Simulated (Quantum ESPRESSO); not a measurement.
# Tuning a hybrid functional on AlP

Aim: the gap of AlP for a series of mixing parameters, and the slope.

Main program and level: Quantum ESPRESSO 7.5; DFT PBE, scalar-relativistic, plane waves, PseudoDojo norm-conserving pseudopotentials, table sr-pbe-0.4.1-standard, in the first sound run; inputs show where later runs differ.

The database entry behind the starting cell differs from later determinations by our own check (0.1 to 0.3 % short, probably kX units), so it need not match the best structure at ambient conditions.

## 1. Set-up

Symmetry: F-43m, No. 216, cubic system. Conventional cell: a = 5.451 Å, b = 5.451 Å, c = 5.451 Å, α = 90.00°, β = 90.00°, γ = 90.00°. Al has 4 P at 2.36 Å nearest. P has 4 Al at 2.36 Å nearest. Farther neighbours are not listed.

## 2. Ground state

The semilocal ground state, on a finer mesh, as the point of departure.

Input file scf.in:

```
&CONTROL
  calculation = 'scf'
  prefix      = 'x'
  outdir      = './tmp'
  pseudo_dir  = './pseudo'
  tprnfor     = .true.
  tstress     = .true.
/
&SYSTEM
  ibrav       = 0
  nat         = 2
  ntyp        = 2
  ecutwfc     = 44.0
  occupations = 'fixed'
  nbnd        = 6
/
&ELECTRONS
  conv_thr         = 1.0d-12
  mixing_beta      = 0.7
  electron_maxstep = 100
/
ATOMIC_SPECIES
 Al     26.9815  Al.upf
 P      30.9738  P.upf
CELL_PARAMETERS angstrom
     0.000000000    2.725500000    2.725500000
     2.725500000    0.000000000    2.725500000
     2.725500000    2.725500000    0.000000000
ATOMIC_POSITIONS crystal
 Al     0.000000000   0.000000000   0.000000000
 P      0.750000000   0.750000000   0.750000000
K_POINTS automatic
 8 8 8 0 0 0
```

The run is started by

```console
> OMP_NUM_THREADS=1 mpirun -n 8 pw.x -nk 8 -in scf.in > scf.out
```

The log of the run:

```text
Program PWSCF v.7.5

     This program is part of the open-source Quantum ESPRESSO suite
     for quantum simulation of materials; please cite
         "P. Giannozzi et al., J. Phys.:Condens. Matter 21 395502 (2009);
         "P. Giannozzi et al., J. Phys.:Condens. Matter 29 465901 (2017);
         "P. Giannozzi et al., J. Chem. Phys. 152 154105 (2020);
     in publications or presentations arising from this work. More details at

     Message from routine setup:
     using ibrav=0 with symmetry is DISCOURAGED, use correct ibrav instead

     G-vector sticks info
     --------------------
     sticks:   dense  smooth     PW     G-vecs:    dense   smooth      PW
     Sum         649     649    199                10849    10849    1893

     Using Slab Decomposition

     bravais-lattice index     =            0
     lattice parameter (alat)  =       7.2838  a.u.
     unit-cell volume          =     273.2531 (a.u.)^3
     number of atoms/cell      =            2
     number of atomic types    =            2
     number of electrons       =         8.00
     number of Kohn-Sham states=            6
     kinetic-energy cutoff     =      44.0000  Ry
     charge density cutoff     =     176.0000  Ry
     scf convergence threshold =      1.0E-12
     mixing beta               =       0.7000
     number of iterations used =            8  plain     mixing
     Exchange-correlation= PBE
                           (   1   4   3   4   0   0   0)

     celldm(1)=   7.283834  celldm(2)=   0.000000  celldm(3)=   0.000000
     celldm(4)=   0.000000  celldm(5)=   0.000000  celldm(6)=   0.000000

     crystal axes: (cart. coord. in units of alat)
               a(1) = (   0.000000   0.707107   0.707107 )
               a(2) = (   0.707107   0.000000   0.707107 )
               a(3) = (   0.707107   0.707107   0.000000 )

     reciprocal axes: (cart. coord. in units 2 pi/alat)
               b(1) = ( -0.707107  0.707107  0.707107 )
               b(2) = (  0.707107 -0.707107  0.707107 )
               b(3) = (  0.707107  0.707107 -0.707107 )

     PseudoPot. # 1 for Al read from file:
     ./pseudo/Al.upf
     Pseudo is Norm-conserving + core correction, Zval =  3.0
     Using radial grid of 1876 points,  6 beta functions with:
                l(1) =   0
                l(2) =   0
                l(3) =   1
                l(4) =   1
                l(5) =   2
                l(6) =   2

     PseudoPot. # 2 for P  read from file:
     ./pseudo/P.upf
     Pseudo is Norm-conserving + core correction, Zval =  5.0
     Using radial grid of 1298 points,  6 beta functions with:
                l(1) =   0
                l(2) =   0
                l(3) =   1
                l(4) =   1
                l(5) =   2
                l(6) =   2

     atomic species   valence    mass     pseudopotential
     Al                3.00    26.98150     Al( 1.00)
     P                 5.00    30.97380     P ( 1.00)

     24 Sym. Ops. (no inversion) found

   Cartesian axes

     site n.     atom                  positions (alat units)
         1        Al     tau(   1) = (   0.0000000   0.0000000   0.0000000  )
         2        P      tau(   2) = (   1.0606602   1.0606602   1.0606602  )

     number of k points=    29
                       cart. coord. in units 2pi/alat
        k(    1) = (   0.0000000   0.0000000   0.0000000), wk =   0.0039062
        k(    2) = (   0.0883883   0.0883883  -0.0883883), wk =   0.0312500
        k(    3) = (   0.1767767   0.1767767  -0.1767767), wk =   0.0312500
        k(    4) = (   0.2651650   0.2651650  -0.2651650), wk =   0.0312500
        k(    5) = (  -0.3535534  -0.3535534   0.3535534), wk =   0.0156250
        k(    6) = (   0.1767767   0.0000000   0.0000000), wk =   0.0234375
        k(    7) = (   0.2651650   0.0883883  -0.0883883), wk =   0.0937500
        k(    8) = (   0.3535534   0.1767767  -0.1767767), wk =   0.0937500
        k(    9) = (  -0.2651650  -0.4419417   0.4419417), wk =   0.0937500
        k(   10) = (  -0.1767767  -0.3535534   0.3535534), wk =   0.0937500
        k(   11) = (  -0.0883883  -0.2651650   0.2651650), wk =   0.0937500
        k(   12) = (   0.0000000  -0.1767767   0.1767767), wk =   0.0468750
        k(   13) = (   0.3535534   0.0000000   0.0000000), wk =   0.0234375
        k(   14) = (   0.4419417   0.0883883  -0.0883883), wk =   0.0937500
        k(   15) = (  -0.1767767  -0.5303301   0.5303301), wk =   0.0937500
        k(   16) = (  -0.0883883  -0.4419417   0.4419417), wk =   0.0937500
[...]
k(   22) = (   0.3535534   0.1767767   0.0000000), wk =   0.0937500
        k(   23) = (  -0.2651650  -0.4419417   0.6187184), wk =   0.1875000
        k(   24) = (  -0.1767767  -0.3535534   0.5303301), wk =   0.0937500
        k(   25) = (  -0.1767767  -0.5303301   0.7071068), wk =   0.0937500
        k(   26) = (  -0.0883883  -0.4419417   0.6187184), wk =   0.1875000
        k(   27) = (   0.0000000  -0.3535534   0.5303301), wk =   0.0937500
        k(   28) = (  -0.7071068   0.1767767  -0.0000000), wk =   0.0468750
        k(   29) = (  -0.7071068   0.3535534   0.0000000), wk =   0.0234375

     Dense  grid:    10849 G-vectors     FFT dimensions: (  32,  32,  32)

     Initial potential from superposition of free atoms

     starting charge       7.9974, renormalised to       8.0000
     Starting wfcs are    8 randomized atomic wfcs

     per-process dynamical memory:    12.1 Mb

     Self-consistent Calculation

     iteration #  1     ecut=    44.00 Ry     beta= 0.70
     Davidson diagonalization with overlap
     ethr =  1.00E-02,  avg # of iterations =  4.0

     total energy              =     -18.55412605 Ry
     estimated scf accuracy    <       0.09131378 Ry

     iteration #  2     ecut=    44.00 Ry     beta= 0.70
     Davidson diagonalization with overlap
     ethr =  1.14E-03,  avg # of iterations =  2.0

     total energy              =     -18.57515469 Ry
     estimated scf accuracy    <       0.01114281 Ry

     iteration #  3     ecut=    44.00 Ry     beta= 0.70
     Davidson diagonalization with overlap
     ethr =  1.39E-04,  avg # of iterations =  3.6

     total energy              =     -18.57665920 Ry
     estimated scf accuracy    <       0.00055344 Ry

     iteration #  4     ecut=    44.00 Ry     beta= 0.70
     Davidson diagonalization with overlap
     ethr =  6.92E-06,  avg # of iterations =  4.7

     total energy              =     -18.57677019 Ry
     estimated scf accuracy    <       0.00010749 Ry

     iteration #  5     ecut=    44.00 Ry     beta= 0.70
     Davidson diagonalization with overlap
     ethr =  1.34E-06,  avg # of iterations =  3.1

     total energy              =     -18.57680079 Ry
     estimated scf accuracy    <       0.00002869 Ry

     iteration #  6     ecut=    44.00 Ry     beta= 0.70
     Davidson diagonalization with overlap
     ethr =  3.59E-07,  avg # of iterations =  2.1

     total energy              =     -18.57680460 Ry
     estimated scf accuracy    <       0.00000039 Ry

     iteration #  7     ecut=    44.00 Ry     beta= 0.70
     Davidson diagonalization with overlap
     ethr =  4.93E-09,  avg # of iterations =  3.9

     total energy              =     -18.57680504 Ry
     estimated scf accuracy    <       0.00000010 Ry

     iteration #  8     ecut=    44.00 Ry     beta= 0.70
     Davidson diagonalization with overlap
     ethr =  1.22E-09,  avg # of iterations =  1.7

     total energy              =     -18.57680504 Ry
     estimated scf accuracy    <       0.00000001 Ry

     iteration #  9     ecut=    44.00 Ry     beta= 0.70
     Davidson diagonalization with overlap
     ethr =  1.80E-10,  avg # of iterations =  2.2

     total energy              =     -18.57680504 Ry
     estimated scf accuracy    <          1.0E-10 Ry

     iteration # 10     ecut=    44.00 Ry     beta= 0.70
     Davidson diagonalization with overlap
     ethr =  1.29E-12,  avg # of iterations =  5.6

     total energy              =     -18.57680504 Ry
     estimated scf accuracy    <          2.7E-10 Ry

     iteration # 11     ecut=    44.00 Ry     beta= 0.70
     Davidson diagonalization with overlap
     ethr =  1.29E-12,  avg # of iterations =  2.4

     total energy              =     -18.57680504 Ry
     estimated scf accuracy    <          6.1E-12 Ry

     iteration # 12     ecut=    44.00 Ry     beta= 0.70
     Davidson diagonalization with overlap
     ethr =  1.00E-13,  avg # of iterations =  1.6

     total energy              =     -18.57680504 Ry
     estimated scf accuracy    <          1.2E-12 Ry

     iteration # 13     ecut=    44.00 Ry     beta= 0.70
     Davidson diagonalization with overlap
     ethr =  1.00E-13,  avg # of iterations =  1.0

     End of self-consistent calculation

          k = 0.0000 0.0000 0.0000 (  1363 PWs)   bands (ev):

    -6.4580   5.0792   5.0792   5.0792   8.4054   9.6444

          k = 0.0884 0.0884-0.0884 (  1357 PWs)   bands (ev):

    -6.2847   3.8531   4.9303   4.9303   8.8086   9.9287

          k = 0.1768 0.1768-0.1768 (  1351 PWs)   bands (ev):

    -5.7971   1.8952   4.6346   4.6346   8.4202  10.2322

          k = 0.2652 0.2652-0.2652 (  1350 PWs)   bands (ev):

    -5.1410   0.2449   4.3982   4.3982   8.0430  10.0397

          k =-0.3536-0.3536 0.3536 (  1350 PWs)   bands (ev):

    -4.7686  -0.4713   4.3125   4.3125   7.9072   9.8958

          k = 0.1768 0.0000 0.0000 (  1355 PWs)   bands (ev):

    -6.2266   3.9676   4.6044   4.6044   9.0317   9.4990

          k = 0.2652 0.0884-0.0884 (  1346 PWs)   bands (ev):

    -5.8414   2.4570   4.2344   4.3053   8.8146   9.8781

          k = 0.3536 0.1768-0.1768 (  1339 PWs)   bands (ev):

    -5.2252   0.7878   3.8611   4.0247   8.5948   9.9800

          k =-0.2652-0.4419 0.4419 (  1350 PWs)   bands (ev):

    -4.7008  -0.2588   3.4892   4.0424   8.5008   9.7796

          k =-0.1768-0.3536 0.3536 (  1359 PWs)   bands (ev):

    -4.8319  -0.0167   3.3381   4.2724   8.6678   9.8848

          k =-0.0884-0.2652 0.2652 (  1348 PWs)   bands (ev):

    -5.4477   1.3096   3.4867   4.6304   9.0356  10.2114

          k = 0.0000-0.1768 0.1768 (  1365 PWs)   bands (ev):

    -6.0052   2.8884   4.0651   4.9344   9.3473   9.8085

          k = 0.3536 0.0000 0.0000 (  1355 PWs)   bands (ev):

    -5.5697   2.1854   3.7836   3.7836   7.9440   9.1673

          k = 0.4419 0.0884-0.0884 (  1345 PWs)   bands (ev):

    -5.0478   1.0979   3.1769   3.5195   7.8354   9.0709

          k =-0.1768-0.5303 0.5303 (  1348 PWs)   bands (ev):

    -4.5040   0.1641   2.4046   3.5229   7.8705  10.3951

          k =-0.0884-0.4419 0.4419 (  1339 PWs)   bands (ev):

    -4.4183   0.0600   1.9706   3.7895   8.2048  11.2468

          k = 0.0000-0.3536 0.3536 (  1340 PWs)   bands (ev):

[...]
k = 0.5303-0.0000 0.0000 (  1359 PWs)   bands (ev):

[...]
k =-0.0884-0.6187 0.6187 (  1343 PWs)   bands (ev):

[...]
k = 0.0000-0.5303 0.5303 (  1350 PWs)   bands (ev):

[...]
k =-0.7071 0.0000 0.0000 (  1362 PWs)   bands (ev):

[...]
k = 0.3536 0.1768 0.0000 (  1343 PWs)   bands (ev):

[...]
k =-0.2652-0.4419 0.6187 (  1346 PWs)   bands (ev):

[...]
k =-0.1768-0.3536 0.5303 (  1356 PWs)   bands (ev):

[...]
k =-0.1768-0.5303 0.7071 (  1339 PWs)   bands (ev):

    -4.5517   0.4641   2.5627   3.0783   8.0757   8.9964

          k =-0.0884-0.4419 0.6187 (  1347 PWs)   bands (ev):

    -4.1925   0.1151   1.8763   2.9097   8.4698  10.3387

          k = 0.0000-0.3536 0.5303 (  1342 PWs)   bands (ev):

    -4.3174   0.2504   1.7220   3.2368   8.9335  10.7164

          k =-0.7071 0.1768-0.0000 (  1350 PWs)   bands (ev):

    -4.0771  -0.0770   2.4150   2.5618   7.7282   8.6736

          k =-0.7071 0.3536 0.0000 (  1348 PWs)   bands (ev):

    -4.0517   0.1502   1.8888   2.2483   9.4018  11.0377

     highest occupied, lowest unoccupied level (ev):     5.0792    6.6454

!    total energy              =     -18.57680504 Ry
     estimated scf accuracy    <          2.1E-13 Ry

     The total energy is the sum of the following terms:
     one-electron contribution =       3.36093052 Ry
     hartree contribution      =       1.83778621 Ry
     xc contribution           =      -6.30681122 Ry
     ewald contribution        =     -17.46871055 Ry

     convergence has been achieved in  13 iterations

     Forces acting on atoms (cartesian axes, Ry/au):

     atom    1 type  1   force =    -0.00000000   -0.00000000    0.00000000
     atom    2 type  2   force =    -0.00000000   -0.00000000    0.00000000

     Total force =     0.000000     Total SCF correction =     0.000000

     Computing stress (Cartesian axis) and pressure

          total   stress  (Ry/bohr**3)                   (kbar)     P=       26.68
   0.00018138   0.00000000   0.00000000           26.68        0.00        0.00
   0.00000000   0.00018138  -0.00000000            0.00       26.68       -0.00
   0.00000000  -0.00000000   0.00018138            0.00       -0.00       26.68

     Writing all to output data dir ./tmp/x.save/ :
     XML data file, charge density, pseudopotentials, collected wavefunctions

   JOB DONE.
```

It took 1.9 s on 8 MPI ranks of AMD EPYC 9B14 (Zen 4), shared host; peak memory 0.08 GiB; 13 s of CPU time.

This step gave:

* free energy: -252.7503 eV
* energy per atom: -126.3752 eV
* volume per atom: 20.25 Å³
* pressure: 2.668 GPa
* gap on the ground-state mesh: 1.566 eV

At this level the gap is 1.57 eV on the k-mesh of the self-consistent run, which can miss the band edges.

(Continued in part 2 of 3.)

[Launcher and loader lines and one remark on files are left out of these logs.]

[Logs are printed without paths, hosts, clocks, repeated set-up lines and the standing remarks that a program may print on its own settings, such as how far it seeks lower states.]

[Hosts, paths, dates, database ids (printed as entryN), source tags and the programs' standing remarks are cut or masked in the printed files.]
